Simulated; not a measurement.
# RbBr (Fm-3m): phonon inputs changed

Which inputs matter for the phonons of RbBr (Fm-3m), and which break the run?

Program: an electronic-structure code. Level of theory: DFT LDA, scalar-relativistic, plane waves, norm-conserving pseudopotentials. Results are calculated unless marked as measured.

Most raw output is cut from this account.

The database entry behind the starting cell differs from later determinations by our own check (about 0.5 % short), so it need not match the best structure at ambient conditions.

## (1) The structure

It takes space group Fm-3m (No. 225, cubic). Conventional cell: a = 6.668 Å, b = 6.668 Å, c = 6.668 Å, α = 90.00°, β = 90.00°, γ = 90.00°. Nearest to Rb lie 6 Br at 3.33 Å. Nearest to Br lie 6 Rb at 3.33 Å. Farther neighbours and most contacts between anions are not listed.

## (2) Linear response at the zone centre

The cell comes from relaxations at this level that are not shown. The zone centre comes first: it holds the modes that light can see, as far as symmetry allows. The response to a homogeneous field gives the Born charges and the dielectric tensor, and its change with displacement the Raman tensors.

File input.yaml:

```yaml
crystal:
  lattice:
    - [0.0, 3.3338613982, 3.3338613982]
    - [3.3338613982, 0.0, 3.3338613982]
    - [3.3338613982, 3.3338613982, 0.0]
  atoms:
    - { symbol: Rb, position: [0.0, 0.0, 0.0] }
    - { symbol: Br, position: [0.5, 0.5, 0.5] }
kpoints:
  mp_grid: { grid: [8, 8, 8] }
hamiltonian:
  xc: lda
  pseudopotentials: { kind: nc }
scf:
  occupations: { method: fixed }
output:
  eigenvalues: true
phonons:
  method: dfpt
  dielectric: true
  rigid_motions: translations
  raman: true
```

On the command line:

```
dft run input.yaml --threads 4 --pin off --max-ram 10240MiB --backend cpu --events-out ev --progress --plain --runs-dir out
```

Run time: 46 s. Hardware: 4 threads of Arm Neoverse V2, shared host; peak memory 0.9 GiB.

Numbers from this step:

```yaml
gap_on_the_k_mesh: 4.158 eV
volume_per_atom: 37.05 Å³
sum_rule_residual_before_enforcement: 2.16e-4 eV/Å²
miss_of_the_charge_sum_rule: 3.98e-5 e
point_group: m-3m
highest_optical_mode_at_the_zone_centre_no_lo_to_term: 99.43 cm⁻¹
lowest_optical_zone_centre_mode: 99.43 cm⁻¹
mean_high_frequency_dielectric_constant: 2.731
largest_born_charge_third_of_the_trace: 1.142 e
mean_static_dielectric_constant: 4.851
top_of_the_zone_centre_spectrum_with_the_field: 132.5 cm⁻¹
```

Without the LO-TO term. Patterns of degenerate modes are one choice out of their space. The modes at Γ (shares of kinetic energy by element, %):

| mode | frequency (cm⁻¹) | symmetry | Rb % | Br % |
| --- | --- | --- | --- | --- |
| 1 | 0.0 | acoustic | 52 | 48 |
| 2 | 0.0 | acoustic | 52 | 48 |
| 3 | 0.0 | acoustic | 52 | 48 |
| 4 | 99.4 | T1u | 48 | 52 |
| 5 | 99.4 | T1u | 48 | 52 |
| 6 | 99.4 | T1u | 48 | 52 |

Displacements in mode 6 (99.4 cm⁻¹), the largest set to 1:
```
Rb1  0.00 -0.24 -0.93
Br2  0.00  0.25  1.00
```

Before it was imposed, the acoustic sum rule was missed by 2.2e-4 eV/Å² and the charge sum rule by 4.0e-5 e. Small misses are needed for a sound result but don't prove that mesh and cutoff are converged. The lowest optical mode is real, 99.4 cm⁻¹.

## (3) The dispersion

Stability and thermal properties need the whole zone. Linear response on a 4×4×4 q mesh gives force constants as far as a supercell of that size would, and the tensors from the zone-centre run are typed in so that the long-range dipole term is interpolated apart.

input.yaml, the sections that differ from step 2:

```yaml
phonons:
  method: dfpt
  qmesh: [4, 4, 4]
  temperatures: { t_max: 1000, t_step: 50 }
  qpath:
    path:
      - [[0.0, 0.0, 0.0], [0.5, 0.0, 0.5], [0.625, 0.25, 0.625]]
      - [[0.375, 0.375, 0.75], [0.0, 0.0, 0.0], [0.5, 0.5, 0.5], [0.5, 0.25, 0.75], [0.5, 0.0, 0.5]]
    npoints: 10
  non_analytic_term:
    high_frequency_dielectric_tensor: [[2.7306, 0.0, 0.0], [0.0, 2.7306, 0.0], [0.0, 0.0, 2.7306]]
    born_effective_charges:
      - { species: Rb, tensor: [[1.1418, 0.0, 0.0], [0.0, 1.1418, 0.0], [0.0, 0.0, 1.1418]] }
      - { species: Br, tensor: [[-1.1418, 0.0, 0.0], [0.0, -1.1418, 0.0], [0.0, 0.0, -1.1418]] }
    source: "zone-centre run at this cell"
# crystal, kpoints, hamiltonian, scf, output: as in step 2
```

It took 73 s on 4 threads; peak memory 1.6 GiB.

This step gave:

* sum-rule residual before enforcement: 5.35e-5 eV/Å²
* lowest frequency on the path: 0 cm⁻¹
* highest frequency on the path or at a solved wavevector: 132.5 cm⁻¹
* mean frequency: 76.4 cm⁻¹
* Debye temperature (second moment): 150 K
* logarithmic mean frequency: 71 cm⁻¹
* lowest mode on the q mesh (acoustic modes at Γ apart): 22.03 cm⁻¹
* zero-point energy per atom: 14.22 meV
* heat capacity at 300 K: 24.63 J/(mol atoms K)
* vibrational entropy at 300 K: 51.96 J/(mol atoms K)

Frequencies (cm⁻¹) solved at each irreducible wavevector; negative means imaginary. Frequencies by wavevector, by row:

| q in reciprocal lattice units | star | mode 1 | mode 2 | mode 3 | mode 4 | mode 5 | mode 6 |
| --- | --- | --- | --- | --- | --- | --- | --- |
| 0 0 0 | 1 | 0 | 0 | 0 | 99.4 | 99.4 | 99.4 |
| 0 0 0.25 | 8 | 41.9 | 41.9 | 53 | 93.5 | 93.5 | 123.9 |
| 0 0 -0.5 | 4 | 72 | 72 | 76.9 | 76.9 | 93.1 | 100.7 |
| 0 0.25 0.25 | 6 | 22 | 22 | 77 | 100.8 | 100.8 | 102.6 |
| 0 0.25 -0.5 | 24 | 47.4 | 58.1 | 65.8 | 94.7 | 97.9 | 102.7 |
| 0 0.25 -0.25 | 12 | 36.9 | 71.8 | 76.8 | 83 | 99.5 | 102.3 |
| 0 -0.5 -0.5 | 3 | 30 | 30 | 56.7 | 102 | 102 | 105 |
| 0.25 -0.5 -0.25 | 6 | 46.2 | 46.2 | 79.5 | 81.2 | 103.6 | 103.6 |

Symmetry leaves 8 wavevectors to solve. The lowest mode among them, the acoustic zeros apart, lies at q = (0, 0.25, 0.25) and is real, 22.0 cm⁻¹.

## (4) Test: a larger cell

The change under test: a larger cell. A larger cell should soften most modes. Against the base run the input also has a 2×2×2 q mesh, its own field response in place of the typed tensors and a cap on SCF iterations.

File input.yaml:

```yaml
crystal:
  lattice:
    - [0.0, 3.5338930821, 3.5338930821]
    - [3.5338930821, 0.0, 3.5338930821]
    - [3.5338930821, 3.5338930821, 0.0]
  atoms:
    - { symbol: Rb, position: [0.0, 0.0, 0.0] }
    - { symbol: Br, position: [0.5, 0.5, 0.5] }
kpoints:
  mp_grid: { grid: [8, 8, 8] }
hamiltonian:
  xc: lda
  pseudopotentials: { kind: nc }
scf:
  occupations: { method: fixed }
  max_iter: 70
output:
  eigenvalues: true
phonons:
  method: dfpt
  dielectric: true
  rigid_motions: translations
  qmesh: [2, 2, 2]
  temperatures: { t_max: 1000, t_step: 50 }
  qpath:
    path:
      - [[0.0, 0.0, 0.0], [0.5, 0.0, 0.5], [0.625, 0.25, 0.625]]
      - [[0.375, 0.375, 0.75], [0.0, 0.0, 0.0], [0.5, 0.5, 0.5], [0.5, 0.25, 0.75], [0.5, 0.0, 0.5]]
    npoints: 10
```

Elapsed: 24 s, on 4 threads; peak memory 0.82 GiB.

The run finished. A setting was moved off its sound value on purpose, so it serves as a test and not as the result.

The fault put into the input: a cell 6 % too long on each side.

## (5) Test: coarser exchange-correlation grid

The change under test: coarser exchange-correlation grid. A coarse grid for exchange and correlation breaks translation symmetry slightly, which shows in the acoustic modes. Against the base run the input also has a 2×2×2 q mesh and its own field response in place of the typed tensors.

input.yaml, the sections that differ from step 4:

```yaml
crystal:
  lattice:
    - [0.0, 3.3338613982, 3.3338613982]
    - [3.3338613982, 0.0, 3.3338613982]
    - [3.3338613982, 3.3338613982, 0.0]
  atoms:
    - { symbol: Rb, position: [0.0, 0.0, 0.0] }
    - { symbol: Br, position: [0.5, 0.5, 0.5] }
scf:
  occupations: { method: fixed }
basis:
  xc_grid: 1
# kpoints, hamiltonian, output, phonons: as in step 4
```

Wall time 30 s (4 threads); peak memory 1 GiB.

Numbers from this step:

```yaml
sum_rule_residual_before_enforcement: 2.18e-4 eV/Å²
miss_of_the_charge_sum_rule: 3.94e-5 e
mean_frequency: 76.5 cm⁻¹
logarithmic_mean_frequency: 71.3 cm⁻¹
lowest_mode_on_the_q_mesh_acoustic_modes_at_gamma_apart: 30.01 cm⁻¹
vibrational_entropy_at_300_k: 51.86 J/(mol atoms K)
```

Frequencies (cm⁻¹) solved at each irreducible wavevector; negative means imaginary. Frequencies by wavevector, by row:

| q in reciprocal lattice units | star | mode 1 | mode 2 | mode 3 | mode 4 | mode 5 | mode 6 |
| --- | --- | --- | --- | --- | --- | --- | --- |
| 0 0 0 | 1 | 0 | 0 | 0 | 99.4 | 99.4 | 99.4 |
| 0 0 -0.5 | 4 | 72 | 72 | 76.9 | 76.9 | 93.1 | 100.7 |
| 0 -0.5 -0.5 | 3 | 30 | 30 | 56.7 | 102 | 102 | 105 |

Without the LO-TO term. Patterns of degenerate modes are one choice out of their space. Modes at Γ, with each element's share of the kinetic energy:

(Unchanged from step 2.)

With coarser exchange-correlation grid the modes at Γ move by less than 0.1 cm⁻¹.

## (6) Test: a typed displacement of 0.0005 Å

The change under test: a typed displacement of 0.0005 Å. A short step drowns in force noise and a long one picks up anharmonic terms. Against the base run the input also has finite displacements, to which this key belongs, in place of linear response, in a 2×2×2 supercell and no typed dielectric and Born tensors.

Edit input.yaml of step 5 so:

```diff
@@ -18,6 +18,4 @@
 phonons:
-  method: dfpt
-  dielectric: true
-  rigid_motions: translations
-  qmesh: [2, 2, 2]
+  method: fd
+  supercell: [2, 2, 2]
   temperatures: { t_max: 1000, t_step: 50 }
@@ -28,3 +26,2 @@
     npoints: 10
-basis:
-  xc_grid: 1
+  amplitude: 0.0005
```

The job ended after 34 s (4 threads; peak memory 2 GiB; 2.2 min of CPU time).

Numbers from this step:

| Item | Value |
| --- | --- |
| atoms in the supercell | 16 |
| sum-rule residual before enforcement | 2.16e-4 eV/Å² |
| miss of the charge sum rule | 4.23e-5 e |

Without the LO-TO term. Patterns of degenerate modes are one choice out of their space. Modes at Γ, with each element's share of the kinetic energy:

(Unchanged from step 2.)

With finite displacements and a typed displacement of 0.0005 Å in place of linear response, the modes at Γ move by less than 0.1 cm⁻¹.

## (7) Test: a typed displacement of 0.01 Å

The change under test: a typed displacement of 0.01 Å. A short step drowns in force noise and a long one picks up anharmonic terms. Against the base run the input also has finite displacements, to which this key belongs, in place of linear response, in a 2×2×2 supercell and no typed dielectric and Born tensors.

Edit input.yaml of step 6 so:

```diff
@@ -26,2 +26,2 @@
     npoints: 10
-  amplitude: 0.0005
+  amplitude: 0.01
```

Elapsed: 32 s, on 4 threads; peak memory 2 GiB.

This step gave:

| Property | Result |
| --- | --- |
| sum-rule residual before enforcement | 7.23e-5 eV/Å² |
| miss of the charge sum rule | 4.20e-5 e |
| highest optical mode at the zone centre (no LO-TO term) | 99.45 cm⁻¹ |
| lowest optical zone-centre mode | 99.45 cm⁻¹ |

Without the LO-TO term. Patterns of degenerate modes are one choice out of their space. Modes at Γ, with each element's share of the kinetic energy:

| mode | frequency (cm⁻¹) | symmetry | Rb % | Br % |
| --- | --- | --- | --- | --- |
| 1 | 0.0 | acoustic | 52 | 48 |
| 2 | 0.0 | acoustic | 52 | 48 |
| 3 | 0.0 | acoustic | 52 | 48 |
| 4 | 99.5 | T1u | 48 | 52 |
| 5 | 99.5 | T1u | 48 | 52 |
| 6 | 99.5 | T1u | 48 | 52 |

With finite displacements and a typed displacement of 0.01 Å in place of linear response, the modes at Γ move by less than 0.1 cm⁻¹.

## (8) What came out

| Item | Value |
| --- | --- |
| highest optical mode at the zone centre (no LO-TO term), base | 99.4 cm⁻¹ |
| lowest optical zone-centre mode, base | 99.4 cm⁻¹ |
| highest optical mode at the zone centre (no LO-TO term), coarser exchange-correlation grid | 99.4 cm⁻¹ |
| lowest optical zone-centre mode, coarser exchange-correlation grid | 99.4 cm⁻¹ |
| highest optical mode at the zone centre (no LO-TO term), a typed displacement of 0.0005 Å | 99.4 cm⁻¹ |
| lowest optical zone-centre mode, a typed displacement of 0.0005 Å | 99.4 cm⁻¹ |
| highest optical mode at the zone centre (no LO-TO term), a typed displacement of 0.01 Å | 99.5 cm⁻¹ |
| lowest optical zone-centre mode, a typed displacement of 0.01 Å | 99.5 cm⁻¹ |

In words: Of the tests that ran, the largest move (39.1 cm⁻¹) comes with a larger cell. With a larger cell the modes at Γ move by up to 39.1 cm⁻¹, and the result is not to be trusted. With coarser exchange-correlation grid the modes at Γ move by less than 0.1 cm⁻¹. With finite displacements and a typed displacement of 0.0005 Å in place of linear response, the modes at Γ move by less than 0.1 cm⁻¹. With finite displacements and a typed displacement of 0.01 Å in place of linear response, the modes at Γ move by less than 0.1 cm⁻¹. These are harmonic frequencies at zero temperature: anharmonic shifts, linewidths and thermal expansion are left out.

[Logs are printed without paths, hosts, clocks, repeated set-up lines and the standing remarks that a program may print on its own settings, such as how far it seeks lower states.]

[Hosts, paths, dates, database ids (printed as entryN), source tags and the programs' standing remarks are cut or masked in the printed files.]
